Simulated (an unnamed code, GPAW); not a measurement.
PbSeS sheet (P3m1):

```xyz
3
Lattice="3.9866 0.0000 0.0000 -1.9933 3.4525 0.0000 0.0000 0.0000 19.0352" Properties=species:S:1:pos:R:3 pbc="T T T"
Pb    0.0000    2.3017    9.4341
Se    0.0000    0.0000   11.1265
S     1.9933    1.1508    7.9088
```

Task: How large are the leading components of χ(2) far below the gap, by density functional theory with RPBE, without spin-orbit coupling?

Result: By program:

| component | GPAW, RPBE, without local fields, mesh 18×18×1 (nm·pm/V) |
| --- | --- |
| xxy | 526.8 |
| xxz | 356.4 |
| zxx | 317.2 |
| zzz | 2.8 |

Sizes are given without sign. The space group P3m1 has no centre of inversion. A semilocal gap that is too small makes χ(2) too large.

Cells made by substitution are models, which may or may not match a known phase.

Measured cost (RPBE, PbSeS, 3 atoms), on 1 thread of Arm Neoverse V2, shared host:

| program | run | k-mesh | cutoff | wall time |
| --- | --- | --- | --- | --- |
| unnamed code | cell relaxation | 7×7×1 | 420 eV | 33 s |

Each time is that of one step. Some steps read the files of earlier runs, which need not all be listed here.

[Logs are printed without paths, hosts, clocks, repeated set-up lines and the standing remarks that a program may print on its own settings, such as how far it seeks lower states.]
